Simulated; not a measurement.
## Collinear magnetic orders of EuAgAs: cost of one run

PBEsol with U = 6 eV on Eu f; plane-wave spin-polarised DFT, collinear, default PAW files, self-consistent single point. The cell holds 12 atoms.

This order needs a doubled cell of 12 atoms.

File input.yaml:

```yaml
crystal:
  lattice:
    - [4.516, 0.0, 0.0]
    - [-4.516, 7.821941447, 0.0]
    - [0.0, 0.0, 8.107]
  atoms:
    - { symbol: Eu, position: [0.0, 0.0, 0.0], spin: 7.0 }
    - { symbol: Eu, position: [0.0, 0.5, 0.0], spin: -7.0 }
    - { symbol: Eu, position: [0.0, 0.0, 0.5], spin: -7.0 }
[... 3 atom lines left out ...]
    - { symbol: Ag, position: [0.6666666667, 0.1666666666, 0.25] }
    - { symbol: Ag, position: [0.6666666667, 0.6666666666, 0.25] }
    - { symbol: As, position: [0.3333333333, 0.3333333334, 0.25] }
    - { symbol: As, position: [0.3333333333, 0.8333333333, 0.25] }
    - { symbol: As, position: [0.6666666667, 0.1666666666, 0.75] }
    - { symbol: As, position: [0.6666666667, 0.6666666666, 0.75] }
magnetization:
  spin_polarized: true
kpoints:
  mp_grid: { grid: [12, 6, 6] }
hamiltonian:
  xc: pbesol
  hubbard:
    sites: [{ species: Eu, l: f, u_eff: 6.0 }]
    projectors: ortho-atomic
scf:
  occupations: { method: fermi_dirac, width: 0.15 }
  lower_state_search: "off"
checkpoint:
  write: ground.run
  compress: false
  write_wavefunctions: false
  write_every: 100000
```

Started as:

```sh
$ dft run input.yaml --threads 4 --pin off --max-ram 8192MiB --backend cpu --events-out ev --progress --plain --runs-dir out
```

The cutoff in use is 420 eV. For reference, a run of the same kind (6 atoms, 76 k-points, 70 bands, 2,793 plane waves and two spins; 17 SCF cycles) took 79 s and 1.5 GiB on the same hardware.

**Question.** How long does this run take on 4 threads of Arm Neoverse V1, shared host, and how much memory does it need?

A cutoff of 420 eV is a sphere of radius 10.5 Å⁻¹, so a cell of 286 Å³ holds about V·G³/6π² = 5,597 plane waves. Symmetry cuts the 12×6×6 mesh from 432 to 100 points. The run has 100 k-points, 140 bands, 5,579 plane waves and two spins. Taking the work of a cycle as k-points × spins × bands × plane waves, that is 5.3 times the reference, or 6.9 min at the reference's 17 cycles. The run needed as many. One copy of the wavefunctions takes 2.3 GiB at 16 bytes a coefficient, against 0.44 GiB in the reference; grids, projectors and work arrays come on top. Measured: about 3.6 min, with a peak of 5.6 GiB. The run was quicker than this simple count says.

[Logs and program files are shortened in this print: banners, set-up blocks, solver, clock and traceback lines can be left out without a mark of their own.]

[Logs are printed without paths, hosts, clocks, repeated set-up lines and the standing remarks that a program may print on its own settings, such as how far it seeks lower states.]

[Hosts, paths, dates, database ids (printed as entryN), source tags and the programs' standing remarks are cut or masked in the printed files.]

[Where a cell is said to come from a database of computed structures, the database is the Materials Project.]
